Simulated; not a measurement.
## Bands by layer and vacuum level of trilayer T-GeI2

How far below the vacuum do the levels of trilayer T-GeI2 lie, and where along the normal do they sit?

Method: DFT, PBEsol, plane-wave PAW, default files, scalar-relativistic, in the first sound run; inputs show where later runs differ.

## 1. Starting point

The cell holds 9 atoms: 6 I and 3 Ge. Cell: a = 4.130 Å, b = 4.130 Å, c = 31.975 Å, α = 90.0°, β = 90.0°, γ = 120.0°. It derives from GeI2. How the cell was made: sheets cut from a layered crystal; 3 sheets. Regions: L1, 1 atom (1 I); L2, 1 atom (1 Ge); L3, 1 atom (1 I); mid, 1 atom (1 Ge); rest, 5 atoms (4 I and 1 Ge). Vacuum lies along c.

## 2. Relaxation

The cut or typed positions aren't at rest, and spectra shift with geometry, so the relaxation comes first. A dispersion term is on, which sets the spacing of the sheets.

input.yaml reads:

```yaml
crystal:
  lattice:
    - [4.13, 0.0, 0.0]
    - [-2.065, 3.576684918, 0.0]
    - [0.0, 0.0, 31.975]
  atoms:
    - { symbol: I, position: [0.333333333, 0.666666667, 0.765441751] }
    - { symbol: Ge, position: [0.0, 0.0, 0.712353401] }
    - { symbol: I, position: [0.666666667, 0.333333333, 0.659265051] }
    - { symbol: I, position: [0.333333333, 0.666666667, 0.55308835] }
    - { symbol: Ge, position: [0.0, 0.0, 0.5] }
    - { symbol: I, position: [0.666666667, 0.333333333, 0.44691165] }
    - { symbol: I, position: [0.333333333, 0.666666667, 0.340734949] }
    - { symbol: Ge, position: [0.0, 0.0, 0.287646599] }
    - { symbol: I, position: [0.666666667, 0.333333333, 0.234558249] }
kpoints:
  mp_grid: { grid: [6, 6, 1] }
scf:
  occupations: { method: fermi_dirac, width: 0.02 }
  n_extra_bands: 9
hamiltonian:
  xc: pbesol
  pseudopotentials: { kind: paw }
  dispersion: d3bj
output:
  forces: true
  write_potential: true
  volumetric_format: []
relax:
  f_tol: 0.03
  max_steps: 45
```

On the command line:

```
dft run input.yaml --threads 4 --pin off --max-ram 12288MiB --backend cpu --events-out ev --progress --plain --runs-dir out
```

Numbers of over 12 decimals in the logs are rounded to 6 here.

What it wrote:

```text
scf.n_extra_bands = 9 over 72 filled bands (N_el = 144.0): the run solves 81 bands
Engine: dft, aarch64-unknown-linux-gnu
Pseudopotentials: kind: paw
Pseudopotential: I, paw, valence charge 17, recommended cutoff 420 eV (normal), I.paw
Pseudopotential: Ge, paw, valence charge 14, recommended cutoff 420 eV (normal), Ge.paw
Functional definition: PBEsol
  exchange = pbesol_x
  correlation = pbesol_c
Crystal: 9 atoms, lattice volume = 472.325 Å³
Basis set: ecut = 420 eV, 9107 PW (Γ), exchange–correlation on 60×60×432 points (8 copies of the dense FFT grid, shifted against one another)
Bands: 81, of which v1, the nominal top of the filled ones, is band 72 counted from 1 (71 counted from 0)
Symmetry: 12 space group operations
Space group: P-3m1 (ITA 164), of the structure as read, at distance tolerance 7.8e-5 Å
k-points: 7 of 36
Non-local potential: I, projectors of the file, l = 0: 2, l = 1: 2, l = 2: 2, l = 3: 2
Non-local potential: Ge, projectors of the file, l = 0: 2, l = 1: 2, l = 2: 3, l = 3: 1
PAW form: soft (Blöchl's): semilocal exchange-correlation on the pseudo side does not see the compensation charge
PAW frozen core: I, regenerated for the run's functional, and the local potential with it (the file was generated under x = pbe(κ = 0.804, μ = 0.219515), c = pbe(β = 0.066725))
PAW frozen core: Ge, regenerated for the run's functional, and the local potential with it (the file was generated under x = pbe(κ = 0.804, μ = 0.219515), c = pbe(β = 0.066725))
PAW one-centre angular grid: I, 590 points (default); XC on 64 Gauss nodes
PAW one-centre angular grid: Ge, 590 points (default); XC on 64 Gauss nodes
Initial density: superposition of atomic densities (neutral atoms: chi_scale 0, normalization atom), corrected by the library's trained network
Initial wavefunctions: pseudopotential atomic-orbital guess
Functional: x = pbesol(κ = 0.804, μ = 0.123457), c = pbesol(β = 0.046)
SCF iter   1: F=—  HF=-57359.459688 eV  |F-HF|=—  |Δ(HF+E_count)|=         —  Δρ=1.45e-3  dr2=2.08e-2  ethr=1.77e-3  ⟨swp⟩=9.1  Hψ=2420  notcnv=0
preconditioner: auto → Resta (q_TF=auto, 2.238 Å⁻¹)  ε∞=3.3  [insulator: Δε(μ)=1.827 eV  Ē_g=8.356 eV  σ=0.020 eV  W_gap=1.00  n_scr=112 (ndim 8)  ℏωp=12.6 eV  f_vac=0.385  D(μ)=0.00/eV (n_scr^D=0)  ε∞_Penn≈3.3  vacuum switching on, ρ_ref=5.1e-3 e/Å³]
SCF iter   2: F=—  HF=-57359.449563 eV  |F-HF|=—  |Δ(HF+E_count)|=   1.01e-2  Δρ=8.65e-4  dr2=5.32e-3  ethr=1.44e-5  ⟨swp⟩=2.9  Hψ=1046  notcnv=0  defer=11
SCF iter   3: F=—  HF=-57359.450108 eV  |F-HF|=—  |Δ(HF+E_count)|=   5.45e-4  Δρ=3.54e-4  dr2=4.44e-3  ethr=3.70e-6  ⟨swp⟩=2.9  Hψ=816  notcnv=0  defer=11
SCF iter   4: F=—  HF=-57359.450190 eV  |F-HF|=—  |Δ(HF+E_count)|=   8.25e-5  Δρ=1.60e-4  dr2=2.21e-4  ethr=3.08e-6  ⟨swp⟩=1.9  Hψ=665  notcnv=0  defer=11
SCF iter   5: F=—  HF=-57359.450586 eV  |F-HF|=—  |Δ(HF+E_count)|=   3.96e-4  Δρ=9.72e-5  dr2=9.51e-5  ethr=1.54e-7  ⟨swp⟩=2.0  Hψ=1062  notcnv=0  defer=11
SCF iter   6: F=-57359.450569 eV  HF=-57359.450566 eV  |F-HF|=3.48e-6  |Δ(HF+E_count)|=   2.01e-5  Δρ=2.17e-5  dr2=4.45e-6  ethr=1.56e-8  ⟨swp⟩=9.7  Hψ=4614  notcnv=0
SCF 1 converged in 6 iterations: F = -57359.450569 eV  dr2 = 4.45e-6
  greatest PAW one-centre occupation: 0.999 electrons in one spin orbital (limit 2), on the I atom at site 6 (counted from 0), in its partial waves of l = 2
relax step   1: F+E_penalty+E_count = -57359.45056927 eV  Δ(F+E_penalty+E_count) = +0.000e0 eV  max|allowed force component| = 3.263e-1 eV/Å  Δτ_max = 0.0000 Å  (6 SCF iters, dr2 threshold 2.25e-5 eV, accepted)
Initial density: handed on by an earlier stage of this run
Initial wavefunctions: those handed on with the density
iter 1 solved again at ethr=4.52e-5 eV; its pass at ethr=3.10e-3 eV (dr2=6.51e-2 eV) is discarded
SCF iter   1: F=—  HF=-57359.500578 eV  |F-HF|=—  |Δ(HF+E_count)|=         —  Δρ=3.16e-3  dr2=4.57e-2  ethr=4.52e-5  ⟨swp⟩=2.0  Hψ=2057  notcnv=0  defer=11
preconditioner: auto → Resta (q_TF=auto, 2.238 Å⁻¹)  ε∞=3.4  [insulator: Δε(μ)=1.916 eV  Ē_g=8.187 eV  σ=0.020 eV  W_gap=1.00  n_scr=112 (ndim 8)  ℏωp=12.6 eV  f_vac=0.381  D(μ)=0.00/eV (n_scr^D=0)  ε∞_Penn≈3.4  vacuum switching on, ρ_ref=4.9e-3 e/Å³]
SCF iter   2: F=—  HF=-57359.492825 eV  |F-HF|=—  |Δ(HF+E_count)|=   7.75e-3  Δρ=1.58e-3  dr2=6.03e-3  ethr=3.17e-5  ⟨swp⟩=3.0  Hψ=766  notcnv=0  defer=11
SCF iter   3: F=—  HF=-57359.492696 eV  |F-HF|=—  |Δ(HF+E_count)|=   1.29e-4  Δρ=4.75e-4  dr2=7.27e-4  ethr=4.19e-6  ⟨swp⟩=2.0  Hψ=891  notcnv=0  defer=11
SCF iter   4: F=—  HF=-57359.492753 eV  |F-HF|=—  |Δ(HF+E_count)|=   5.66e-5  Δρ=1.12e-4  dr2=9.94e-5  ethr=5.05e-7  ⟨swp⟩=2.0  Hψ=850  notcnv=0  defer=11
SCF iter   5: F=—  HF=-57359.492755 eV  |F-HF|=—  |Δ(HF+E_count)|=   1.69e-6  Δρ=4.24e-5  dr2=7.00e-5  ethr=6.90e-8  ⟨swp⟩=2.0  Hψ=849  notcnv=0  defer=11
SCF iter   6: F=-57359.492750 eV  HF=-57359.492750 eV  |F-HF|=1.17e-7  |Δ(HF+E_count)|=   4.10e-6  Δρ=2.30e-5  dr2=2.70e-6  ethr=4.62e-9  ⟨swp⟩=9.1  Hψ=4222  notcnv=0
SCF 2 converged in 6 iterations: F = -57359.492750 eV  dr2 = 2.70e-6
relax step   2: F+E_penalty+E_count = -57359.49275036 eV  Δ(F+E_penalty+E_count) = -4.218e-2 eV  max|allowed force component| = 2.206e-1 eV/Å  Δτ_max = 0.1941 Å  (6 SCF iters, dr2 threshold 6.65e-6 eV, accepted)
SCF iter   1: F=—  HF=-57359.520755 eV  |F-HF|=—  |Δ(HF+E_count)|=         —  Δρ=2.19e-3  dr2=1.61e-2  ethr=1.59e-4  ⟨swp⟩=5.9  Hψ=1531  notcnv=0  defer=14
preconditioner: auto → Resta (q_TF=auto, 2.238 Å⁻¹)  ε∞=3.3  [insulator: Δε(μ)=1.863 eV  Ē_g=8.256 eV  σ=0.020 eV  W_gap=1.00  n_scr=112 (ndim 8)  ℏωp=12.6 eV  f_vac=0.388  D(μ)=0.00/eV (n_scr^D=0)  ε∞_Penn≈3.3  vacuum switching on, ρ_ref=4.9e-3 e/Å³]
SCF iter   2: F=—  HF=-57359.518420 eV  |F-HF|=—  |Δ(HF+E_count)|=   2.33e-3  Δρ=1.11e-3  dr2=3.15e-3  ethr=1.12e-5  ⟨swp⟩=2.9  Hψ=846  notcnv=0  defer=14
SCF iter   3: F=—  HF=-57359.518530 eV  |F-HF|=—  |Δ(HF+E_count)|=   1.10e-4  Δρ=3.26e-4  dr2=1.54e-3  ethr=2.19e-6  ⟨swp⟩=2.3  Hψ=864  notcnv=0  defer=14
SCF iter   4: F=—  HF=-57359.518564 eV  |F-HF|=—  |Δ(HF+E_count)|=   3.47e-5  Δρ=1.03e-4  dr2=3.83e-4  ethr=1.07e-6  ⟨swp⟩=2.0  Hψ=673  notcnv=0  defer=14
SCF iter   5: F=—  HF=-57359.518541 eV  |F-HF|=—  |Δ(HF+E_count)|=   2.37e-5  Δρ=4.17e-5  dr2=1.40e-5  ethr=2.66e-7  ⟨swp⟩=1.7  Hψ=609  notcnv=0  defer=14
SCF iter   6: F=-57359.518541 eV  HF=-57359.518541 eV  |F-HF|=4.76e-8  |Δ(HF+E_count)|=   7.31e-7  Δρ=1.41e-5  dr2=1.76e-6  ethr=2.11e-9  ⟨swp⟩=10.4  Hψ=4964  notcnv=0
SCF 3 converged in 6 iterations: F = -57359.518541 eV  dr2 = 1.76e-6
  greatest PAW one-centre occupation: 0.999 electrons in one spin orbital (limit 2), on the I atom at site 5 (counted from 0), in its partial waves of l = 2
relax step   3: F+E_penalty+E_count = -57359.51854145 eV  Δ(F+E_penalty+E_count) = -2.579e-2 eV  max|allowed force component| = 3.579e-2 eV/Å  Δτ_max = 0.1263 Å  (6 SCF iters, dr2 threshold 3.04e-6 eV, accepted)
SCF iter   1: F=—  HF=-57359.518905 eV  |F-HF|=—  |Δ(HF+E_count)|=         —  Δρ=4.47e-4  dr2=5.82e-4  ethr=4.98e-6  ⟨swp⟩=4.3  Hψ=1362  notcnv=0  defer=14
preconditioner: auto → Resta (q_TF=auto, 2.238 Å⁻¹)  ε∞=3.3  [insulator: Δε(μ)=1.863 eV  Ē_g=8.281 eV  σ=0.020 eV  W_gap=1.00  n_scr=112 (ndim 8)  ℏωp=12.6 eV  f_vac=0.390  D(μ)=0.00/eV (n_scr^D=0)  ε∞_Penn≈3.3  vacuum switching on, ρ_ref=5.0e-3 e/Å³]
SCF iter   2: F=—  HF=-57359.518847 eV  |F-HF|=—  |Δ(HF+E_count)|=   5.74e-5  Δρ=2.43e-4  dr2=1.55e-4  ethr=4.04e-7  ⟨swp⟩=1.0  Hψ=672  notcnv=0  defer=14
SCF iter   3: F=—  HF=-57359.518869 eV  |F-HF|=—  |Δ(HF+E_count)|=   2.14e-5  Δρ=7.27e-5  dr2=1.38e-4  ethr=1.08e-7  ⟨swp⟩=2.0  Hψ=664  notcnv=0  defer=14
SCF iter   4: F=—  HF=-57359.518852 eV  |F-HF|=—  |Δ(HF+E_count)|=   1.72e-5  Δρ=2.86e-5  dr2=7.73e-6  ethr=9.62e-8  ⟨swp⟩=2.0  Hψ=629  notcnv=0  defer=14
SCF iter   5: F=—  HF=-57359.518986 eV  |F-HF|=—  |Δ(HF+E_count)|=   1.35e-4  Δρ=7.79e-6  dr2=3.25e-7  ethr=5.37e-9  ⟨swp⟩=2.0  Hψ=781  notcnv=0  defer=14
SCF iter   6: F=-57359.518986 eV  HF=-57359.518986 eV  |F-HF|=6.14e-8  |Δ(HF+E_count)|=   1.04e-7  Δρ=2.79e-6  dr2=3.58e-8  ethr=6.94e-11  ⟨swp⟩=9.4  Hψ=3665  notcnv=0
SCF 4 converged in 6 iterations: F = -57359.518986 eV  dr2 = 3.58e-8
relax step   4: F+E_penalty+E_count = -57359.51898638 eV  Δ(F+E_penalty+E_count) = -4.449e-4 eV  max|allowed force component| = 3.110e-3 eV/Å  Δτ_max = 0.0221 Å  (6 SCF iters, accepted)
NSCF: frozen V_eff on 7 k-points
the band table was solved once a step of the walk had ended and its energy, with any forces and stress, was formed, with the checks that follow a solve (2757 applications of the Hamiltonian). They found nothing against the state; the energy, forces and stress were not computed again (output.eigenvalues in the input reference)
WARN: The input density's exchange-correlation potential varies sharply where the density is thin. Do not read a vacuum level from v_tot or v_xc, or from such a field of the output density. On a cell that repeats whose density bears no net charge and no dipole along the vacuum's axis use v_es (v_loc + v_h of the components); under efield.dipole_correction with no amplitude use v_es + v_field, which holds any external [...]
SCF converged after 6 iterations
Free energy (F): -57359.518986 eV
Harris-Foulkes:  -57359.518986 eV  (|F-HF|=6.14e-8)
Internal energy: -57359.518986 eV  (E = F + TS)
E sigma→0 (E₀):  -57359.518986 eV
Fermi energy:    3.142569 eV
--- Per-component energies (eV) ---
  E_band       = -3362.285332
  E_kinetic    = 1463.589536
  E_local      = -125014.748381  (includes V_loc(G=0)·N_el)
  E_nonlocal   = 706.871361
  E_hartree    = 61921.104806
  E_xc         = -987.170041
  E_vxc        = -962.811703  (∫ρ·V_xc dr)
  E_paw        = -34332.577051  (= ΣΔE_a)
  E_vpaw       = -3397.424226  (= ΣTr[D̂ρ^β])
  E_aug_tail   = 0.000968  (compensation charges beyond the density's cutoff)
  E_ewald      = 38880.584460
  E_disp       = -2.401305  (pairwise vdW)
  E_core_change = 5.226661  (= ΣΔE_core)
  E_smearing   = -0.000000  (= −TS)
  E_closure    = -0.000000  (closes the sum)
  Σ components = -57359.518986   (vs F -57359.518986, Δ=0.00e0)
--- Forces (eV/Å), atoms counted from 1 ---
  atom   1  I      0.00000000    -0.00000000     0.00310972
  atom   2  Ge     0.00000000     0.00000000    -0.00223612
  atom   3  I     -0.00000000     0.00000000     0.00009617
  atom   4  I      0.00000000    -0.00000000    -0.00196595
  atom   5  Ge    -0.00000000     0.00000000     0.00000000
  atom   6  I      0.00000000     0.00000000     0.00196595
  atom   7  I     -0.00000000    -0.00000000    -0.00009617
  atom   8  Ge     0.00000000    -0.00000000     0.00223612
  atom   9  I      0.00000000     0.00000000    -0.00310972
  max |Σ_I F_I| component: 2.31e-18 eV/Å
--- Band table (eV; the first three rows and the last of 7) ---
  k-point 0: bands = [... 68 lower, 1.1543, 1.1543, 1.7852, 2.1915, 4.0556, 4.1703, 4.2988, 4.6185, ... 5 higher]
  k-point 1: bands = [... 68 lower, 1.2413, 1.8808, 2.0350, 2.1905, 4.3916, 4.5934, 4.8468, 4.9400, ... 5 higher]
  k-point 2: bands = [... 68 lower, 1.0783, 1.0879, 1.4003, 1.6384, 4.6657, 4.9002, 5.1711, 5.2723, ... 5 higher]
  k-point 6: bands = [... 68 lower, 0.7627, 1.2053, 1.5713, 1.9188, 5.0886, 5.0886, 5.5781, 5.5781, ... 5 higher]
--- Relaxed structure (4 steps of the walk, 4 accepted, 0 SCFs on fresh bases) ---
  F+E_penalty+E_count = -57359.51898638 eV   max|allowed force component| = 3.110e-3 eV/Å
  atoms:
    - { symbol: I, position: [0.333333, 0.666667, 0.760090] }
    - { symbol: Ge, position: [-7.900864842679608e-18, -2.2573899550513103e-18, 0.705530] }
    - { symbol: I, position: [0.666667, 0.333333, 0.650987] }
    - { symbol: I, position: [0.333333, 0.666667, 0.554368] }
    - { symbol: Ge, position: [0, 0, 0.5] }
    - { symbol: I, position: [0.666667, 0.333333, 0.445632] }
    - { symbol: I, position: [0.333333, 0.666667, 0.349013] }
    - { symbol: Ge, position: [7.900864842679606e-18, 2.25738995505131e-18, 0.294470] }
    - { symbol: I, position: [0.666667, 0.333333, 0.239910] }
```

The job ended after 16 s (4 threads of Arm Neoverse V1, shared host; peak memory 1.2 GiB; 62 s of CPU time).

Relaxation path:

```tsv
step	energy less that of the first step (eV)	largest force component (eV/Å)
1	0.0000	0.3263
2	-0.0422	0.2206
3	-0.0680	0.0358
4	-0.0684	0.0031
```

The run keeps the 12 symmetry operations that it works with, so distortions that break them were not tested.

The atoms that moved most (Å):

```tsv
atom	dx	dy	dz	length
I3	0.000	0.000	-0.265	0.265
I7	0.000	0.000	0.265	0.265
Ge2	0.000	0.000	-0.218	0.218
Ge8	0.000	0.000	0.218	0.218
I1	0.000	0.000	-0.171	0.171
I9	0.000	0.000	0.171	0.171
I6	0.000	0.000	-0.041	0.041
I4	0.000	0.000	0.041	0.041
```

This step gave:

- free energy: -57359.5190 eV
- Fermi energy: 3.143 eV
- symmetry operations: 12
- gap on the k-mesh: 1.864 eV
- ionisation potential, upper face: 5.504 eV
- upper vacuum level less the lowest empty level (Kohn–Sham affinity): 3.640 eV
- ionisation potential, lower face: 5.504 eV

The relaxation ends 7.6 meV an atom lower, with a largest force component of 0.0031 eV/Å.

## 3. Bands by layer

The main run: bands along the zone's path, each state's share in the top and middle regions, the DOS and the planar potential.

input.yaml reads:

```yaml
crystal:
  lattice:
    - [4.1300000002, 0.0, 0.0]
    - [-2.0650000001, 3.5766849178, 0.0]
    - [0.0, 0.0, 31.975]
  atoms:
    - { symbol: I, position: [0.3333333333, 0.6666666667, 0.76009024] }
    - { symbol: Ge, position: [0.0, 0.0, 0.7055302066] }
    - { symbol: I, position: [0.6666666667, 0.3333333333, 0.6509871462] }
    - { symbol: I, position: [0.3333333333, 0.6666666667, 0.5543682757] }
    - { symbol: Ge, position: [0.0, 0.0, 0.5] }
    - { symbol: I, position: [0.6666666667, 0.3333333333, 0.4456317243] }
    - { symbol: I, position: [0.3333333333, 0.6666666667, 0.3490128538] }
    - { symbol: Ge, position: [0.0, 0.0, 0.2944697934] }
    - { symbol: I, position: [0.6666666667, 0.3333333333, 0.23990976] }
kpoints:
  mp_grid: { grid: [6, 6, 1] }
scf:
  occupations: { method: fermi_dirac, width: 0.02 }
  n_extra_bands: 16
hamiltonian:
  xc: pbesol
  pseudopotentials: { kind: paw }
output:
  forces: true
  write_potential: true
  volumetric_format: []
  efg: { contact_densities: true }
  dos:
    projected: true
    de: 0.05
    e_range: [-30, 12]
    method: { smearing: { sigma: 0.12, scheme: gaussian } }
  eigenstates:
    kpoints:
      - [0.33333333, 0.33333333, 0.0]
      - [0.31666667, 0.31666667, 0.0]
      - [0.3, 0.3, 0.0]
      - [0.28333333, 0.28333333, 0.0]
      - [0.26666667, 0.26666667, 0.0]
      - [0.25, 0.25, 0.0]
      # [... 40 more points ...]
      - [0.36666667, 0.26666667, 0.0]
      - [0.35, 0.3, 0.0]
    e_range: [-8.0, 6.0]
    unfold:
      supercell_matrix: [[1, 0, 0], [0, 1, 0], [0, 0, 1]]
      layers:
        axis: 3
        edges: [0.114813, 0.321741, 0.418168, 0.581832, 0.678258, 0.885187]
```

What it wrote:

```text
[...]
I: output.efg is read without spin–orbit coupling, which moves field gradients at and beside such atoms by some per cent and up to a factor of two; PAW files take it under magnetization.noncollinear and magnetization.spin_orbit
[...]
Crystal: 9 atoms, lattice volume = 472.325 Å³
Basis set: ecut = 420 eV, 9107 PW (Γ), exchange–correlation on 60×60×432 points (8 copies of the dense FFT grid, shifted against one another)
Bands: 88, of which v1, the nominal top of the filled ones, is band 72 counted from 1 (71 counted from 0)
Symmetry: 12 space group operations
[...]
k-points: 7 of 36
[...]
SCF iter   1: F=—  HF=-57357.125528 eV  |F-HF|=—  |Δ(HF+E_count)|=         —  Δρ=1.36e-3  dr2=2.12e-2  ethr=1.77e-3  ⟨swp⟩=8.9  Hψ=2720  notcnv=0  defer=7
[...]
SCF iter   8: F=-57357.117682 eV  HF=-57357.117681 eV  |F-HF|=1.89e-7  |Δ(HF+E_count)|=   1.32e-6  Δρ=3.43e-6  dr2=6.62e-8  ethr=6.94e-11  ⟨swp⟩=19.9  Hψ=5348  notcnv=0
SCF 1 converged in 8 iterations: F = -57357.117682 eV  dr2 = 6.62e-8
[...]
NSCF: frozen V_eff on 48 k-points
WARN: The output density's exchange-correlation potential varies sharply where the density is thin. Do not read a vacuum level from v_tot or v_xc, or from such a field of the output density. On a cell that repeats whose density bears no net charge and no dipole along the vacuum's axis use v_es (v_loc + v_h of the components); under efield.dipole_correction with no amplitude use v_es + v_field, which holds any externa [...]
SCF converged after 8 iterations
Free energy (F): -57357.117682 eV
[...]
Internal energy: -57357.117682 eV  (E = F + TS)
E sigma→0 (E₀):  -57357.117682 eV
Fermi energy:    3.142348 eV
[...]
--- Forces (eV/Å), atoms counted from 1 ---
  atom   1  I      0.00000000     0.00000000     0.07278495
  atom   2  Ge    -0.00000000    -0.00000000     0.03752693
  atom   3  I     -0.00000000    -0.00000000     0.02942778
  atom   4  I      0.00000000     0.00000000    -0.00795681
  atom   5  Ge     0.00000000     0.00000000     0.00000000
  atom   6  I      0.00000000    -0.00000000     0.00795681
  atom   7  I      0.00000000     0.00000000    -0.02942778
  atom   8  Ge     0.00000000     0.00000000    -0.03752693
  atom   9  I     -0.00000000    -0.00000000    -0.07278495
  max |Σ_I F_I| component: 1.39e-17 eV/Å
--- PAW observables at the nuclei: V_zz in 10²¹ V/m², potentials from the cell's mean, atoms counted from 1 ---
  atom   1  I  V_zz =    +2.568772   η = 0.0000   by run symmetry: allowed
            electrostatic potential = -8882.780425 V   contact ρ = 1601692.368255 e/Å³
  atom   2  Ge V_zz =    +0.308675   η = 0.0000   by run symmetry: allowed
            electrostatic potential = -4315.069870 V   contact ρ = 209914.915127 e/Å³
  atom   3  I  V_zz =    +3.417557   η = 0.0000   by run symmetry: allowed
            electrostatic potential = -8882.739753 V   contact ρ = 1601696.015027 e/Å³
  atom   4  I  V_zz =    +3.010537   η = 0.0000   by run symmetry: allowed
            electrostatic potential = -8882.733896 V   contact ρ = 1601696.207834 e/Å³
  atom   5  Ge V_zz =    +0.385107   η = 0.0000   by run symmetry: allowed
            electrostatic potential = -4315.082655 V   contact ρ = 209914.537219 e/Å³
  atom   6  I  V_zz =    +3.010537   η = 0.0000   by run symmetry: allowed
            electrostatic potential = -8882.733896 V   contact ρ = 1601696.207834 e/Å³
  atom   7  I  V_zz =    +3.417557   η = 0.0000   by run symmetry: allowed
            electrostatic potential = -8882.739753 V   contact ρ = 1601696.015027 e/Å³
  atom   8  Ge V_zz =    +0.308675   η = 0.0000   by run symmetry: allowed
            electrostatic potential = -4315.069870 V   contact ρ = 209914.915127 e/Å³
  atom   9  I  V_zz =    +2.568772   η = 0.0000   by run symmetry: allowed
            electrostatic potential = -8882.780425 V   contact ρ = 1601692.368255 e/Å³
--- Band table (eV; the first three rows and the last of 7) ---
  k-point 0: bands = [... 68 lower, 1.1540, 1.1540, 1.7850, 2.1913, 4.0554, 4.1701, 4.2986, 4.6183, ... 12 higher]
  k-point 1: bands = [... 68 lower, 1.2410, 1.8806, 2.0347, 2.1903, 4.3913, 4.5932, 4.8466, 4.9398, ... 12 higher]
  k-point 2: bands = [... 68 lower, 1.0780, 1.0876, 1.4001, 1.6382, 4.6655, 4.9000, 5.1709, 5.2721, ... 12 higher]
  k-point 6: bands = [... 68 lower, 0.7625, 1.2051, 1.5711, 1.9186, 5.0884, 5.0884, 5.5779, 5.5779, ... 12 higher]
```

Run time: 38 s. Hardware: 4 threads; peak memory 1.7 GiB; 2.5 min of CPU time.

This step gave:

```yaml
free_energy: -57357.1177 eV
fermi_energy: 3.142 eV
zero_of_energy: valence-band maximum
share_of_occupied_states_in_no_projected_shell: 0.0037 of the occupied states in the window
ionisation_potential_upper_face: 5.480 eV
ionisation_potential_lower_face: 5.480 eV
gap_on_the_path: 1.84 eV
```

(Part 1 of 3 ends here.)

[Logs are printed without paths, hosts, clocks, repeated set-up lines and the standing remarks that a program may print on its own settings, such as how far it seeks lower states.]

[Hosts, paths, dates, database ids (printed as entryN), source tags and the programs' standing remarks are cut or masked in the printed files.]

[Maps of the electrostatic potential energy from the program leave out the sawtooth potential of an applied field or a dipole correction, so their vacuum need not be flat; work functions include it.]
